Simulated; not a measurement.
# Direct or indirect: CaH2O2 sheet (P-3m1)

```
CELL_PARAMETERS angstrom
3.63062 -0.00665 0.00000
1.82160 3.14058 0.00000
0.00000 0.00000 19.20000
ATOMIC_POSITIONS crystal
Ca 0.29634 0.36182 0.50000
O 0.96302 0.02851 0.55902
O 0.62965 0.69513 0.44098
H 0.96302 0.02849 0.60937
H 0.62967 0.69513 0.39063
```

Method: PBE, independent particles, without spin-orbit coupling, line width 0.15 eV (Gaussian). The band structure gives a fundamental gap of 3.72 eV. The spectrum of vertical transitions near the edge:

```tsv
E (eV)	absorbance (%), E ∥ xy
3.24	0.00
3.36	0.00
3.48	0.01
3.60	0.13
3.72	0.47
3.84	0.78
3.96	0.83
4.08	0.78
4.20	0.72
4.32	0.67
4.44	0.63
4.56	0.59
4.68	0.56
4.80	0.54
4.92	0.59
```

Problem. Is the gap direct or indirect, and about where do vertical transitions set in?

Solution. Direct: the band path has its least direct gap at the fundamental one, 3.72 eV, and the curves rise from there. Lines are broadened by 0.15 eV, which spreads the edge.

Note: cells built here by substitution need not match a known phase.

Measured cost of the runs behind these results (PBE, CaH2O2, 5 atoms, cutoff 420 eV), all on 4 threads of Intel Xeon 6975P-C (Granite Rapids), shared host:

| run | k-mesh | dense mesh | wall time |
| --- | --- | --- | --- |
| cell relaxation | 9×9×1 | – | 19 s |
| SCF and bands | 8×8×1 | – | 2.1 s |
| SCF and optical response | 8×8×1 | 12×12×1 | 15 s |

[Logs are printed without paths, hosts, clocks, repeated set-up lines and the standing remarks that a program may print on its own settings, such as how far it seeks lower states.]
